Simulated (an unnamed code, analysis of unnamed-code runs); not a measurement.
**GaN (P6_3mc):Ga_i (6-fold void), thermodynamic levels from a 72-atom cell**

Aim: at which Fermi levels does Ga_i (6-fold void) in GaN (P6_3mc) change its charge? The model is a cell of 72 host atoms with 1 Ga put in.

Method: place-levels on PBE runs: charge-transition levels and formation energies with image-charge correction and potential alignment at the atomic sites; PAW set soft_1, in the unnamed code.

**Measured values to reproduce.**

For GaN, wurtzite (bulk crystal), “Thermoelectric Properties of GaN with Carrier Concentration Modulation: An Experimental and Theoretical Investigation” (2020, arxiv:2008.11387) quotes earlier work: band gap (direct gap at Gamma, literature experimental value) 3.4 eV [Rounded literature gap quoted in passing in the theory part; sample, method and …].

## 1. Set-up

The cell holds 73 atoms: 37 Ga and 36 N. Its edges and angles: a = 9.656 Å, b = 9.656 Å, c = 10.487 Å, α = 90.0°, β = 90.0°, γ = 120.0°. It derives from GaN (space group P6_3mc). Nearest the centre at fractional (0.721, 0.776, 0.344): Ga73 at 0.00 Å, N67 at 1.89 Å, Ga65 at 1.89 Å, N43 at 1.89 Å, Ga41 at 1.89 Å, Ga66 at 1.89 Å, N68 at 1.89 Å, N35 at 2.94 Å.

As a file:

```xyz
73
Lattice="9.6559 0.0000 0.0000 -4.8279 8.3622 0.0000 0.0000 0.0000 10.4871" Properties=species:S:1:pos:R:3 pbc="T T T"
Ga    1.6093    0.9291    2.6172
Ga    0.0000    1.8583    5.2390
N     1.6093    0.9291    4.5926
N     0.0000    1.8583    1.9709
Ga    1.6093    0.9291    7.8608
Ga    0.0000    1.8583   10.4825
N     1.6093    0.9291    9.8362
N     0.0000    1.8583    7.2144
Ga    0.0000    3.7165    2.6172
Ga   -1.6093    4.6457    5.2390
N     0.0000    3.7165    4.5926
N    -1.6093    4.6457    1.9709
Ga    0.0000    3.7165    7.8608
Ga   -1.6093    4.6457   10.4825
N     0.0000    3.7165    9.8362
N    -1.6093    4.6457    7.2144
Ga   -1.6093    6.5040    2.6172
Ga   -3.2186    7.4331    5.2390
N    -1.6093    6.5040    4.5926
N    -3.2186    7.4331    1.9709
Ga   -1.6093    6.5040    7.8608
Ga   -3.2186    7.4331   10.4825
N    -1.6093    6.5040    9.8362
N    -3.2186    7.4331    7.2144
Ga    4.8279    0.9291    2.6172
Ga    3.2186    1.8583    5.2390
N     4.8279    0.9291    4.5926
N     3.2186    1.8583    1.9709
Ga    4.8279    0.9291    7.8608
Ga    3.2186    1.8583   10.4825
N     4.8279    0.9291    9.8362
N     3.2186    1.8583    7.2144
Ga    3.2186    3.7165    2.6172
Ga    1.6093    4.6457    5.2390
N     3.2186    3.7165    4.5926
N     1.6093    4.6457    1.9709
Ga    3.2186    3.7165    7.8608
Ga    1.6093    4.6457   10.4825
N     3.2186    3.7165    9.8362
N     1.6093    4.6457    7.2144
Ga    1.6093    6.5040    2.6172
Ga    0.0000    7.4331    5.2390
N     1.6093    6.5040    4.5926
N     0.0000    7.4331    1.9709
Ga    1.6093    6.5040    7.8608
Ga    0.0000    7.4331   10.4825
N     1.6093    6.5040    9.8362
N     0.0000    7.4331    7.2144
Ga    8.0466    0.9291    2.6172
Ga    6.4372    1.8583    5.2390
N     8.0466    0.9291    4.5926
N     6.4372    1.8583    1.9709
Ga    8.0466    0.9291    7.8608
Ga    6.4372    1.8583   10.4825
N     8.0466    0.9291    9.8362
N     6.4372    1.8583    7.2144
Ga    6.4372    3.7165    2.6172
Ga    4.8279    4.6457    5.2390
N     6.4372    3.7165    4.5926
N     4.8279    4.6457    1.9709
Ga    6.4372    3.7165    7.8608
Ga    4.8279    4.6457   10.4825
N     6.4372    3.7165    9.8362
N     4.8279    4.6457    7.2144
Ga    4.8279    6.5040    2.6172
Ga    3.2186    7.4331    5.2390
N     4.8279    6.5040    4.5926
N     3.2186    7.4331    1.9709
Ga    4.8279    6.5040    7.8608
Ga    3.2186    7.4331   10.4825
N     4.8279    6.5040    9.8362
N     3.2186    7.4331    7.2144
Ga    3.2186    6.4850    3.6049
```

The host's dielectric constants go in as inputs: (5.83, 5.83, 6.02) for the electrons alone, (10.10, 10.10, 11.19) with the ions, computed on the host (DFPT, PBEsol, on the r2SCAN cell), and a cell off the functional's own equilibrium shifts the ionic part.

The cell's shortest repeat is 9.7 Å.

## 2. What was run first

Levels follow from differences of total energies between charge states, each relaxed by itself.

Random displacements of about 0.05 Å break the site symmetry at the start, so that the relaxation can reach a distorted minimum if there is one. Forces are taken at the zone centre alone. The cell holds 2 electrons fewer than the neutral one, with a uniform background that keeps it neutral on the whole. The electron count is odd, so at least one spin is unpaired; this run locks the moment at 1 μB.

The sampling was tested on the host first: at the k-points planned (1x1x1 Gamma-centred) its energy lies 0.075 eV an atom from the dense-mesh value, so the final energies take a denser sampling.

One state's input; the others differ in charge, spin, start and seed, and in occupations where the table says so.

Input file qp2_M1.relax_smeared/input.yaml:

```yaml
crystal:
  lattice:
    - [9.65586404, 0.0, 0.0]
    - [-4.82793202, 8.36222355, 0.0]
    - [0.0, 0.0, 10.487068]
  atoms:
    - { symbol: Ga, position: [0.22222222, 0.11111111, 0.24956843] }
    - { symbol: Ga, position: [0.11111111, 0.22222222, 0.49956843] }
    - { symbol: "N", position: [0.22222222, 0.11111111, 0.43793157] }
    - { symbol: "N", position: [0.11111111, 0.22222222, 0.18793157] }
    - { symbol: Ga, position: [0.22222222, 0.11111111, 0.74956843] }
    - { symbol: Ga, position: [0.11111111, 0.22222222, 0.99956843] }
    - { symbol: "N", position: [0.22222222, 0.11111111, 0.93793157] }
    - { symbol: "N", position: [0.11111111, 0.22222222, 0.68793157] }
    - { symbol: Ga, position: [0.22222222, 0.44444444, 0.24956843] }
    - { symbol: Ga, position: [0.11111111, 0.55555556, 0.49956843] }
    - { symbol: "N", position: [0.22222222, 0.44444444, 0.43793157] }
    - { symbol: "N", position: [0.11111111, 0.55555556, 0.18793157] }
    - { symbol: Ga, position: [0.22222222, 0.44444444, 0.74956843] }
    - { symbol: Ga, position: [0.11111111, 0.55555556, 0.99956843] }
    - { symbol: "N", position: [0.22222222, 0.44444444, 0.93793157] }
    - { symbol: "N", position: [0.11111111, 0.55555556, 0.68793157] }
    - { symbol: Ga, position: [0.22222222, 0.77777778, 0.24956843] }
    - { symbol: Ga, position: [0.11111111, 0.88888889, 0.49956843] }
    - { symbol: "N", position: [0.22222222, 0.77777778, 0.43793157] }
    - { symbol: "N", position: [0.11111111, 0.88888889, 0.18793157] }
    - { symbol: Ga, position: [0.22222222, 0.77777778, 0.74956843] }
    - { symbol: Ga, position: [0.11111111, 0.88888889, 0.99956843] }
    - { symbol: "N", position: [0.22222222, 0.77777778, 0.93793157] }
    - { symbol: "N", position: [0.11111111, 0.88888889, 0.68793157] }
    - { symbol: Ga, position: [0.55555556, 0.11111111, 0.24956843] }
    - { symbol: Ga, position: [0.44444444, 0.22222222, 0.49956843] }
    - { symbol: "N", position: [0.55555556, 0.11111111, 0.43793157] }
    - { symbol: "N", position: [0.44444444, 0.22222222, 0.18793157] }
    - { symbol: Ga, position: [0.55555556, 0.11111111, 0.74956843] }
    - { symbol: Ga, position: [0.44444444, 0.22222222, 0.99956843] }
    - { symbol: "N", position: [0.55555556, 0.11111111, 0.93793157] }
    - { symbol: "N", position: [0.44444444, 0.22222222, 0.68793157] }
    - { symbol: Ga, position: [0.55555556, 0.44444444, 0.24956843] }
    - { symbol: Ga, position: [0.44444444, 0.55555556, 0.49956843] }
    - { symbol: "N", position: [0.55555556, 0.44444444, 0.43793157] }
    - { symbol: "N", position: [0.44444444, 0.55555556, 0.18793157] }
    - { symbol: Ga, position: [0.55555556, 0.44444444, 0.74956843] }
    - { symbol: Ga, position: [0.44444444, 0.55555556, 0.99956843] }
    - { symbol: "N", position: [0.55555556, 0.44444444, 0.93793157] }
    - { symbol: "N", position: [0.44444444, 0.55555556, 0.68793157] }
    - { symbol: Ga, position: [0.55555556, 0.77777778, 0.24956843] }
    - { symbol: Ga, position: [0.44444444, 0.88888889, 0.49956843] }
    - { symbol: "N", position: [0.55555556, 0.77777778, 0.43793157] }
    - { symbol: "N", position: [0.44444444, 0.88888889, 0.18793157] }
    - { symbol: Ga, position: [0.55555556, 0.77777778, 0.74956843] }
    - { symbol: Ga, position: [0.44444444, 0.88888889, 0.99956843] }
    - { symbol: "N", position: [0.55555556, 0.77777778, 0.93793157] }
    - { symbol: "N", position: [0.44444444, 0.88888889, 0.68793157] }
    - { symbol: Ga, position: [0.88888889, 0.11111111, 0.24956843] }
    - { symbol: Ga, position: [0.77777778, 0.22222222, 0.49956843] }
    - { symbol: "N", position: [0.88888889, 0.11111111, 0.43793157] }
    - { symbol: "N", position: [0.77777778, 0.22222222, 0.18793157] }
    - { symbol: Ga, position: [0.88888889, 0.11111111, 0.74956843] }
    - { symbol: Ga, position: [0.77777778, 0.22222222, 0.99956843] }
    - { symbol: "N", position: [0.88888889, 0.11111111, 0.93793157] }
    - { symbol: "N", position: [0.77777778, 0.22222222, 0.68793157] }
    - { symbol: Ga, position: [0.88888889, 0.44444444, 0.24956843] }
    - { symbol: Ga, position: [0.77777778, 0.55555556, 0.49956843] }
    - { symbol: "N", position: [0.88888889, 0.44444444, 0.43793157] }
    - { symbol: "N", position: [0.77777778, 0.55555556, 0.18793157] }
    - { symbol: Ga, position: [0.88888889, 0.44444444, 0.74956843] }
    - { symbol: Ga, position: [0.77777778, 0.55555556, 0.99956843] }
    - { symbol: "N", position: [0.88888889, 0.44444444, 0.93793157] }
    - { symbol: "N", position: [0.77777778, 0.55555556, 0.68793157] }
    - { symbol: Ga, position: [0.88888889, 0.77777778, 0.24956843] }
    - { symbol: Ga, position: [0.77777778, 0.88888889, 0.49956843] }
    - { symbol: "N", position: [0.88888889, 0.77777778, 0.43793157] }
    - { symbol: "N", position: [0.77777778, 0.88888889, 0.18793157] }
    - { symbol: Ga, position: [0.88888889, 0.77777778, 0.74956843] }
    - { symbol: Ga, position: [0.77777778, 0.88888889, 0.99956843] }
    - { symbol: "N", position: [0.88888889, 0.77777778, 0.93793157] }
    - { symbol: "N", position: [0.77777778, 0.88888889, 0.68793157] }
    - { symbol: Ga, position: [0.72109, 0.775513, 0.34375] }
  host:
    repeats: [3, 3, 2]
    atoms:
      - { symbol: Ga, position: [0.66666667, 0.33333333, 0.49913687] }
      - { symbol: Ga, position: [0.33333333, 0.66666667, 0.99913687] }
      - { symbol: "N", position: [0.66666667, 0.33333333, 0.87586313] }
      - { symbol: "N", position: [0.33333333, 0.66666667, 0.37586313] }
total_charge: 2
basis:
  ecutwfc: 420
  xc_grid: 2
hamiltonian:
  xc: pbe
  pseudopotentials: { kind: paw, paw: { folder: soft_1 } }
kpoints:
  mp_grid: { grid: [1, 1, 1] }
magnetization:
  spin_polarized: true
  initial_magnetization: 1
  spin_locking: { lock_magnetization: hard }
scf:
  occupations: { method: fermi_dirac, width: 0.01 }
  max_iter: 60
output:
  forces: true
  charged_corrections:
    epsilon: [5.83, 5.83, 6.02]
    static_epsilon: [10.1, 10.1, 11.19]
    defect_position: [0.72109, 0.775513, 0.34375]
relax:
  f_tol: 0.01
  max_steps: 80
  random_displacement: { amplitude: 0.05, seed: 1895 }
checkpoint:
  write: "../qp2_M1.relax_smeared.run"
  compress: false
  write_wavefunctions: true
  write_every: 100000
```

Command:

```bash
> dft run input.yaml --threads 4 --pin off --max-ram 11304MiB --backend cpu --events-out ev --progress --plain --runs-dir out
```

Defect states can disperse in a cell of this size, so the energy is taken again at a 2×2×2 shifted mesh, on the relaxed structure.

The run of this state that the levels use, under PBE:

Input file qp2_M1.point/input.yaml:

```yaml
crystal:
  checkpoint: "../qp2_M1.relax_smeared.run"
  host: checkpoint
total_charge: 2
basis:
  ecutwfc: 420
  xc_grid: 2
hamiltonian:
  xc: pbe
  pseudopotentials: { kind: paw, paw: { folder: soft_1 } }
kpoints:
  mp_grid: { grid: [2, 2, 2], shift: [0.5, 0.5, 0.5] }
magnetization:
  spin_polarized: true
  initial_magnetization: 1
  spin_locking: { lock_magnetization: hard }
scf:
  occupations: { method: fermi_dirac, width: 0.01 }
  max_iter: 60
output:
  forces: true
  eigenvalues: true
  charged_corrections:
    epsilon: [5.83, 5.83, 6.02]
    static_epsilon: [10.1, 10.1, 11.19]
    defect_position: [0.72109, 0.775513, 0.34375]
  eigenstates: { localisation: true }
  populations: true
  efg: {}
  band_densities: [{ bands: [v1, v1] }, { bands: [c1, c1] }]
  write_density: true
  write_potential: true
  volumetric_format: npy
  elf: true
checkpoint:
  read: "../qp2_M1.relax_smeared.run"
  write: "../qp2_M1.point.run"
  compress: false
  write_wavefunctions: false
  write_every: 100000
```

Relaxations under PBE at the zone centre alone; times on 4 threads of Arm Neoverse V1, shared host:

```tsv
charge	moment (μB)	occupations	outcome	steps	largest displacement against the far atoms (Å)	time
+2	1	fermi-dirac	converged	9	0.94	3 min
+3	0	fermi-dirac	converged	9	0.93	92 s
```

Single points under PBE at a 2×2×2 shifted mesh; times on 4 threads of Arm Neoverse V1, shared host:

```tsv
charge	moment (μB)	occupations	outcome	time
+2	1	fermi-dirac	converged	4.1 min
+3	0	fermi-dirac	converged	1.8 min
```

Distances (Å) from Ga73 to the nearest atoms after relaxation with PBE:

```tsv
charge	moment (μB)	1.	2.	3.	4.	5.	6.
+2	1	N 1.95	N 1.95	N 1.95	Ga 2.45	Ga 2.45	Ga 2.45
+3	0	N 1.93	N 1.93	N 1.93	Ga 2.46	Ga 2.46	Ga 2.46
```

(Continued in part 2 of 2.)

[Logs are printed without paths, hosts, clocks, repeated set-up lines and the standing remarks that a program may print on its own settings, such as how far it seeks lower states.]

[Hosts, paths, dates, database ids (printed as entryN), source tags and the programs' standing remarks are cut or masked in the printed files.]

[Where a table of states has a column of steps, it counts the stored structures, which are thinned; the runs took as many ionic steps or more.]

[A defect's name tells the site on which it was built; relaxed atoms can leave that site.]

[For some hosts the program warned that the k-mesh of the response run may be too coarse for force constants and the static dielectric constant; such warnings are not shown here.]
